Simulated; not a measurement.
# ZrO2 (P2_1/c): the host for defect calculations

Aim: the runs on the perfect crystal ZrO2 (P2_1/c) that a defect calculation needs first.

Calculated with an electronic-structure code; plane-wave PAW DFT, PBEsol; relaxation of the host's cell and atoms; PAW set soft_1, in the first sound run; inputs show where later runs differ.

### Step 1. Starting point

It takes space group P2_1/c (No. 14, monoclinic). Conventional cell: a = 5.154 Å, b = 5.228 Å, c = 5.330 Å, α = 90.00°, β = 99.44°, γ = 90.00°. Nearest to Zr lie 7 O at 2.06 to 2.26 Å. Nearest to O lie 3 Zr at 2.06 to 2.16 Å. Nearest to O lie 4 Zr at 2.16 to 2.26 Å. Farther neighbours and most contacts between anions are not listed.

### Step 2. Host cell relaxation

Cell and atoms are relaxed together, until forces and stress fall under their thresholds.

Input file cell/input.yaml:

```yaml
crystal:
  lattice:
    - [5.1539878, 0.0, 0.0]
    - [0.0, 5.2281087, 0.0]
    - [-0.873866, 0.0, 5.2575678]
  atoms:
    - { symbol: Zr, position: [0.72369083, 0.95785343, 0.79040241] }
    - { symbol: Zr, position: [0.72369083, 0.54214657, 0.29040241] }
    - { symbol: Zr, position: [0.27630917, 0.45785343, 0.70959759] }
    - { symbol: Zr, position: [0.27630917, 0.04214657, 0.20959759] }
    - { symbol: O, position: [0.0692086, 0.16628806, 0.84382813] }
    - { symbol: O, position: [0.0692086, 0.33371194, 0.34382813] }
    - { symbol: O, position: [0.55069697, 0.25742044, 0.02139567] }
    - { symbol: O, position: [0.44930303, 0.75742044, 0.47860433] }
    - { symbol: O, position: [0.55069697, 0.24257956, 0.52139567] }
    - { symbol: O, position: [0.44930303, 0.74257956, 0.97860433] }
    - { symbol: O, position: [0.9307914, 0.66628806, 0.65617187] }
    - { symbol: O, position: [0.9307914, 0.83371194, 0.15617187] }
basis:
  ecutwfc: 420
  xc_grid: 2
hamiltonian:
  xc: pbesol
  pseudopotentials: { kind: paw, paw: { folder: soft_1 }, xc_functional: pbe }
kpoints:
  mp_grid: { grid: [6, 6, 5] }
scf:
  occupations: { method: fixed }
  max_iter: 100
relax:
  f_tol: 0.005
  max_steps: 60
  cell: {}
output:
  forces: true
  stress: true
checkpoint:
  write: "../cell.run"
  compress: false
  write_wavefunctions: false
  write_every: 100000
```

Run with:

```bash
$ dft run input.yaml --threads 32 --pin off --max-ram 84787MiB --backend cuda --events-out ev --progress --plain --runs-dir out --max-vram 78GiB
```

Numbers of over 12 decimals in the logs are rounded to 6 here.

Log:

```text
[... repeated set-up lines and file paths are left out, and long positions are rounded to six places ...]
Engine: dft, aarch64-unknown-linux-gnu
Pseudopotentials: kind: paw
Pseudopotential: Zr, paw, valence charge 12, recommended cutoff 420 eV (normal), soft_1/Zr.paw
Pseudopotential: O, paw, valence charge 6, recommended cutoff 420 eV (normal), soft_1/O.paw
Functional definition: PBEsol
  exchange = pbesol_x
  correlation = pbesol_c
[...]
Crystal: 12 atoms, lattice volume = 141.668 Å³
Basis set: ecut = 420 eV, 2769 PW (Γ), exchange–correlation on 72×72×72 points (8 copies of the dense FFT grid, shifted against one another)
Bands: 60, of which v1, the nominal top of the filled ones, is band 48 counted from 1 (47 counted from 0)
Symmetry: 4 space group operations
Space group: P21/c (ITA 14), of the structure as read, at distance tolerance 5.2e-5 Å
k-points: 64 of 180
Non-local potential: Zr, projectors of the file, l = 0: 3, l = 1: 2, l = 2: 2, l = 3: 1
Non-local potential: O, projectors of the file, l = 0: 2, l = 1: 2, l = 2: 1
PAW form: soft (Blöchl's): semilocal exchange-correlation on the pseudo side does not see the compensation charge
PAW frozen core: Zr, regenerated for the run's functional, and the local potential with it (the file was generated under x = pbe(κ = 0.804, μ = 0.219515), c = pbe(β = 0.066725))
PAW frozen core: O, regenerated for the run's functional, and the local potential with it (the file was generated under x = pbe(κ = 0.804, μ = 0.219515), c = pbe(β = 0.066725))
PAW one-centre angular grid: Zr, 590 points (default); XC on 64 Gauss nodes
PAW one-centre angular grid: O, 110 points (default); XC on 64 Gauss nodes
Initial density: superposition of atomic densities (chi_scale 0.1, normalization cell, long waves kept (reshape's long-wave potential 0.02 eV rms))
Initial wavefunctions: pseudopotential atomic-orbital guess
[...]
Functional: x = pbesol(κ = 0.804, μ = 0.123457), c = pbesol(β = 0.046)
SCF iter   1: F=—  HF=-21023.572577 eV  |Δ(HF+E_count)|=         —  Δρ=5.12e-2  dr2=3.32e0  Hψ=12854
preconditioner: auto → Resta (q_TF=auto, 2.557 Å⁻¹)  ε∞=4.1  [insulator: Δε(μ)=3.447 eV  Ē_g=16.698 eV  n_scr=34 (ndim 8)  ℏωp=29.3 eV  f_vac=0.000  ε∞_Penn≈4.1]
SCF iter   2: F=—  HF=-21023.315486 eV  |Δ(HF+E_count)|=   2.57e-1  Δρ=3.02e-2  dr2=1.10e0  Hψ=4496
SCF iter   3: F=—  HF=-21023.238247 eV  |Δ(HF+E_count)|=   7.72e-2  Δρ=1.38e-2  dr2=2.76e-1  Hψ=5095
automatic band count: iteration 3 solves 56 bands in place of 60: the levels show a gap, and the empty bands left out lie too high to hold charge; the band table lists the bands solved (type scf.n_extra_bands for more)
[...]
SCF 1 converged in 9 iterations: F = -21023.195216 eV  dr2 = 3.51e-8
  greatest PAW one-centre occupation: 0.996 electrons in one spin orbital (limit 2), on the Zr atom at site 2 (counted from 0), in its partial waves of l = 0
relax step   1: F+E_penalty+E_count = -21023.19521624 eV  Δ(F+E_penalty+E_count) = +0.000e0 eV  max|allowed force component| = 6.885e-2 eV/Å  Δτ_max = 0.0000 Å  P = -3.245 GPa  Ω = 141.668 Å³  (9 SCF iters, dr2 threshold 1.00e-7 eV, accepted)
[... the SCF cycles and remarks between the steps are left out from here to the last step ...]
relax step   2: F+E_penalty+E_count = -21023.22150219 eV  Δ(F+E_penalty+E_count) = -2.629e-2 eV  max|allowed force component| = 4.329e-2 eV/Å  Δτ_max = 0.0075 Å  P = +0.820 GPa  Ω = 139.136 Å³  energy of the carried Pulay correction = +6.635e-3 eV  (6 SCF iters, dr2 threshold 1.20e-6 eV, accepted)
relax step   8: F+E_penalty+E_count = -21023.21772392 eV  Δ(F+E_penalty+E_count) = -1.603e-4 eV  max|allowed force component| = 9.122e-4 eV/Å  Δτ_max = 0.0022 Å  P = -0.003 GPa  Ω = 139.538 Å³  energy of the carried Pulay correction = +1.378e-4 eV  (5 SCF iters, dr2 threshold 2.41e-8 eV, accepted)
[...]
iter 1 solved again at ethr=1.64e-8 eV; its pass at ethr=3.10e-3 eV (dr2=1.57e-5 eV) is discarded
SCF iter   1: F=—  HF=-21023.217613 eV  |Δ(HF+E_count)|=         —  Δρ=3.72e-6  dr2=5.83e-9  Hψ=24512
[...]
SCF iter   2: F=—  HF=-21023.217598 eV  |Δ(HF+E_count)|=   1.48e-5  Δρ=1.86e-6  dr2=1.31e-9  Hψ=7814
SCF iter   3: F=—  HF=-21023.217598 eV  |Δ(HF+E_count)|=  8.66e-10  Δρ=9.58e-7  dr2=4.03e-10  Hψ=4615
SCF iter   4: F=-21023.217598 eV  HF=-21023.217598 eV  |Δ(HF+E_count)|=  4.47e-10  Δρ=2.96e-7  dr2=9.32e-11  Hψ=20396
SCF 9 converged in 4 iterations: F = -21023.217598 eV  dr2 = 9.32e-11
relax step   9: F+E_penalty+E_count = -21023.21759774 eV  Δ(F+E_penalty+E_count) = +1.262e-4 eV  max|allowed force component| = 9.071e-4 eV/Å  Δτ_max = 0.0000 Å  P = -0.004 GPa  Ω = 139.538 Å³  stress off target by 9.27e-3 GPa  SCF on the basis re-selected at this cell (its energy is not comparable with the rows above)  (4 SCF iters)
basis re-selected at this cell: Δ(F+E_penalty+E_count) = +1.262e-4 eV, ΔP = -0.001 GPa vs the last step (what re-selecting the basis moved, of the pressure what is left beyond the Pulay correction that the steps carried, after the strain that the cell walked [...]
SCF converged after 4 iterations
Free energy (F): -21023.217598 eV
Harris-Foulkes:  -21023.217598 eV  (|F-HF|=2.55e-11)
Internal energy: -21023.217598 eV  (E = F + TS)
E sigma→0 (E₀):  -21023.217598 eV
Fermi energy:    10.443520 eV
--- Per-component energies (eV) ---
  E_band       = -364.934221
  E_kinetic    = 2618.861253
  E_local      = -4937.108270  (includes V_loc(G=0)·N_el)
  E_nonlocal   = 714.969085
  E_hartree    = 1713.916935
  E_xc         = -1187.478902
  E_vxc        = -1464.820974  (∫ρ·V_xc dr)
  E_paw        = -12892.315557  (= ΣΔE_a)
  E_vpaw       = -724.675332  (= ΣTr[D̂ρ^β])
  E_aug_tail   = 0.006124  (compensation charges beyond the density's cutoff)
  E_ewald      = -7055.013453
  E_core_change = 0.945187  (= ΣΔE_core)
  E_smearing   = -0.000000  (= −TS)
  E_closure    = -0.000000  (closes the sum)
  Σ components = -21023.217598   (vs F -21023.217598, Δ=0.00e0)
--- Forces (eV/Å), atoms counted from 1 ---
  atom   1  Zr    -0.00000920     0.00000145     0.00003324
  atom   2  Zr    -0.00000920    -0.00000145     0.00003324
  atom   3  Zr     0.00000920     0.00000145    -0.00003324
  atom   4  Zr     0.00000920    -0.00000145    -0.00003324
  atom   5  O      0.00090714     0.00055178    -0.00005568
  atom   6  O      0.00090714    -0.00055178    -0.00005568
  [... 6 more lines of this table ...]
  max |Σ_I F_I| component: 1.08e-19 eV/Å
--- Stress (GPa, compression-positive) ---
       -0.004548       0.000000       0.001149
        0.000000       0.002452       0.000000
        0.001149       0.000000      -0.008989
  P = ⅓ Tr σ = -0.0037 GPa (-0.037 kbar)
--- Band table (eV; the first three rows and the last of 64) ---
  k-point 0: bands = ["-36.8815", "-36.8138", "-36.8059", "-36.8037", "-15.6209", "-15.5577", "-15.5555", "-15.1895", "-15.0957", [... rest cut ...]
  k-point 1: bands = ["-36.8747", "-36.8187", "-36.8060", "-36.8055", "-15.5845", "-15.5185", "-15.4929", "-15.2361", "-15.1607", [... rest cut ...]
--- Relaxed structure (7 steps of the walk, 7 accepted, 2 SCFs on fresh bases) ---
  F+E_penalty+E_count = -21023.21759774 eV   max|allowed force component| = 9.071e-4 eV/Å   (the final SCF, on the basis selected at the relaxed cell)
  cell:  # Å, volume = 139.5383 Å³
    - [5.127908, 7.896461396187345e-19, -0.0071125]
    - [8.010022554694678e-19, 5.211228, 5.831122196204252e-18]
    - [-0.876700, 5.730093496267719e-18, 5.222932]
  atoms:
    - { symbol: Zr, position: [0.722848, 0.956728, 0.790526] }
    - { symbol: Zr, position: [0.722848, 0.543272, 0.290526] }
    - { symbol: Zr, position: [0.277152, 0.456728, 0.709474] }
    - { symbol: Zr, position: [0.277152, 0.043272, 0.209474] }
    - { symbol: O, position: [0.069978, 0.163525, 0.841347] }
    - { symbol: O, position: [0.069978, 0.336475, 0.341347] }
  [... 6 more lines of this table ...]
```

It took 8.6 s on 1 × NVIDIA GB200 with 32 threads of Arm Neoverse V2, shared host; peak memory 0.92 GiB.

Relaxation path:

```csv
step,energy less that of the first step (eV),largest force component (eV/Å),pressure (GPa),volume (Å³)
1,0.0000,0.0688,-3.25,141.67
2,-0.0263,0.0433,0.82,139.14
3,-0.0268,0.0229,0.04,139.65
4,-0.0269,0.0143,-0.04,139.69
5,-0.0272,0.0073,-0.01,139.64
6,-0.0274,0.0029,0.01,139.59
7,-0.0223,0.0029,-0.06,139.59
8,-0.0225,0.0009,0.00,139.54
9*,-0.0224,0.0009,0.00,139.54
```

Relaxation steps marked * repeat the geometry before them on a plane-wave basis chosen anew for their cell, so energy and pressure can jump there. The log counts 2 steps on a newly chosen plane-wave basis, not all of them marked here; energy and pressure can jump at such steps.

The run keeps the 4 symmetry operations that it works with, so distortions that break them were not tested.

```csv
cell as run,before,after,change
a (Å),5.154,5.128,-0.5 %
b (Å),5.228,5.211,-0.3 %
c (Å),5.330,5.296,-0.6 %
β (°),99.44,99.61,+0.2 %
volume (Å³/atom),11.81,11.63,-1.5 %
```

The atoms that moved most (Å, as changes of fractional coordinates times the final cell):

```csv
atom,dx,dy,dz,length
O12,-0.006,0.014,0.013,0.020
O6,0.006,0.014,-0.013,0.020
O11,-0.006,-0.014,0.013,0.020
O5,0.006,-0.014,-0.013,0.020
Zr2,-0.004,0.006,0.001,0.007
Zr1,-0.004,-0.006,0.001,0.007
Zr4,0.004,0.006,-0.001,0.007
Zr3,0.004,-0.006,-0.001,0.007
```

This step gave:

```yaml
pressure: -0.003695 GPa
```

The relaxation ends with a largest force component of 9.1e-4 eV/Å and a pressure of 0.00 GPa.

### Step 3. Dielectric tensors of the host

The response to a uniform electric field gives the electronic dielectric tensor.

This step: plane-wave PAW DFPT, PBEsol; dielectric tensors, Born charges and zone-centre modes of the host; PAW set soft_1.

Input file eps/input.yaml:

```yaml
crystal:
  lattice:
    - [5.1279083163, 0.0, -0.0071125001]
    - [0.0, 5.2112279209, 0.0]
    - [-0.8766996267, 0.0, 5.2229316043]
  atoms:
    - { symbol: Zr, position: [0.7228482262, 0.956728372, 0.7905263313] }
    - { symbol: Zr, position: [0.7228482262, 0.543271628, 0.2905263313] }
    - { symbol: Zr, position: [0.2771517738, 0.456728372, 0.7094736687] }
    - { symbol: Zr, position: [0.2771517738, 0.043271628, 0.2094736687] }
    - { symbol: O, position: [0.0699781314, 0.1635245298, 0.8413470271] }
    - { symbol: O, position: [0.0699781314, 0.3364754702, 0.3413470271] }
    - { symbol: O, position: [0.5513387855, 0.2577180443, 0.0204873365] }
    - { symbol: O, position: [0.4486612145, 0.7577180443, 0.4795126635] }
    - { symbol: O, position: [0.5513387855, 0.2422819557, 0.5204873365] }
    - { symbol: O, position: [0.4486612145, 0.7422819557, 0.9795126635] }
    - { symbol: O, position: [0.9300218686, 0.6635245298, 0.6586529729] }
    - { symbol: O, position: [0.9300218686, 0.8364754702, 0.1586529729] }
basis:
  ecutwfc: 420
hamiltonian:
  xc: pbesol
  pseudopotentials: { kind: paw, paw: { folder: soft_1 }, xc_functional: pbe }
kpoints:
  mp_grid: { grid: [5, 5, 5] }
scf:
  occupations: { method: fixed }
  max_iter: 100
phonons:
  method: dfpt
  dielectric: true
  rigid_motions: translations
```

Log:

```text
[...]
Crystal: 12 atoms, lattice volume = 139.538 Å³
Basis set: ecut = 420 eV, 2735 PW (Γ), exchange–correlation on 72×72×72 points (8 copies of the dense FFT grid, shifted against one another)
Bands: 60, of which v1, the nominal top of the filled ones, is band 48 counted from 1 (47 counted from 0)
Symmetry: 4 space group operations
k-points: 63 of 125 (irreducible under 1 space group operation, time reversal used)
[...]
SCF iter   1: F=—  HF=-21023.643651 eV  |Δ(HF+E_count)|=         —  Δρ=5.20e-2  dr2=3.43e0  Hψ=12273
[...]
SCF iter   2: F=—  HF=-21023.354011 eV  |Δ(HF+E_count)|=   2.90e-1  Δρ=3.06e-2  dr2=1.13e0  Hψ=4608
[...]
SCF iter  11: F=-21023.217618 eV  HF=-21023.217618 eV  |Δ(HF+E_count)|=  6.84e-10  Δρ=1.97e-7  dr2=5.66e-11  Hψ=23947
SCF 1 converged in 11 iterations: F = -21023.217618 eV  dr2 = 5.66e-11
[...]
the response reads at least the filled bands of the reference SCF and the lowest empty band at each k-point, and that SCF's band table does not vouch for those bands. The notice of the band table in this run's record says why
[...]
NSCF: frozen V_eff on 1 k-points
[...]
NSCF: frozen V_eff on 39 k-points, pencils in batches of 32, up to order 240
[...]
DFPT response loops at q = (0, 0, 0) (fractional): preconditioner auto → Resta (q_TF=auto, 2.563 Å⁻¹)  ε∞=4.1 (no band partly filled); β = 1.00, the filter's whole step (`scf.mixing.beta` (0.50) is not read by the response loops at its default; [...]
[...]
DFPT response loops at Γ: preconditioner auto → Resta (q_TF=auto, 2.563 Å⁻¹)  ε∞=4.1 (no band partly filled); β = 1.00, the filter's whole step (`scf.mixing.beta` (0.50) is not read by the response loops at its default; [...]
── the response to a field inside a basis, on 6×6×6 k-points: an SCF that follows is theirs, and a resumed run solves both again ──
[...]
SCF 1 converged in 5 iterations: F = -21023.002618 eV  dr2 = 3.06e-8
[...]
SCF converged after 11 iterations
[...]
296.27      1             2.9694
        307.36      1             0.0000
        308.48      1            71.9658
        312.73      1             0.0000
        324.38      1             0.0000
        337.52      1             0.0000
        340.78      1            30.3565
        348.62      1            55.1999
        375.43      1             0.0000
        377.34      1             0.0000
        390.24      1            52.0718
        404.15      1            30.2893
        458.99      1             0.0000
        467.56      1            18.4956
        475.21      1            30.8649
        479.77      1             0.0000
        525.21      1             0.0000
        536.05      1             0.0000
        560.89      1            14.4302
        591.76      1             0.0000
        617.77      1             0.0000
        625.98      1             0.1253
        703.25      1            18.1510
        736.10      1             0.0000
  optical modes at Γ + LO–TO along q̂ = [1.0000, 0.0000, 0.0000]:
      ω (cm⁻¹)  modes    IR ((D/Å)²/amu)
        106.77      1             0.0000
        167.86      1             0.0000
        174.00      1             0.0000
        175.19      1             0.0654
        183.06      1             0.0000
        219.49      1             0.0000
        233.70      1             6.0832
        238.28      1             0.0081
        249.10      1            19.3788
        296.80      1             0.4778
        307.36      1             0.0000
        312.73      1             0.0000
        324.38      1             0.0000
        337.52      1             0.0000
        340.78      1            30.3565
        348.40      1            50.7268
[...]
optical modes at Γ + LO–TO along q̂ = [0.0000, 1.0000, 0.0000]:
      ω (cm⁻¹)  modes    IR ((D/Å)²/amu)
[...]
optical modes at Γ + LO–TO along q̂ = [0.0000, 0.0000, 1.0000]:
      ω (cm⁻¹)  modes    IR ((D/Å)²/amu)
[...]
467.56      1            18.4956
        471.48      1            29.4439
        479.77      1             0.0000
        525.21      1             0.0000
        536.05      1             0.0000
        560.89      1            14.4302
        591.76      1             0.0000
        617.77      1             0.0000
        625.98      1             0.1253
        654.51      1            90.1969
        706.80      1            24.6418
        736.10      1             0.0000
```

It took 21 s on 1 × NVIDIA GB200 with 32 threads; peak memory 3.2 GiB; 2.3 min of CPU time.

Reading the cycles: dr2 is the Hartree energy of the density residual (eV), the measure of convergence; HF is the Harris–Foulkes estimate of the energy, which meets the free energy F at convergence.

Electronic dielectric tensor:

```
5.40 0.00 0.17
0.00 5.46 0.00
0.17 0.00 5.07
```

Static dielectric tensor:

```
23.33  0.00  1.23
 0.00 21.49  0.00
 1.23  0.00 17.10
```

The principal values of the electronic dielectric tensor are 5.00, 5.46 and 5.47. The principal values of the static dielectric tensor are 16.87, 21.49 and 23.57.

[end of part 1 of 2]

[Logs are printed without paths, hosts, clocks, repeated set-up lines and the standing remarks that a program may print on its own settings, such as how far it seeks lower states.]

[Hosts, paths, dates, database ids (printed as entryN), source tags and the programs' standing remarks are cut or masked in the printed files.]

[Runs of the host that timed out are not shown.]

[For some hosts the program warned that the k-mesh of the response run may be too coarse for force constants and the static dielectric constant; such warnings are not always shown.]
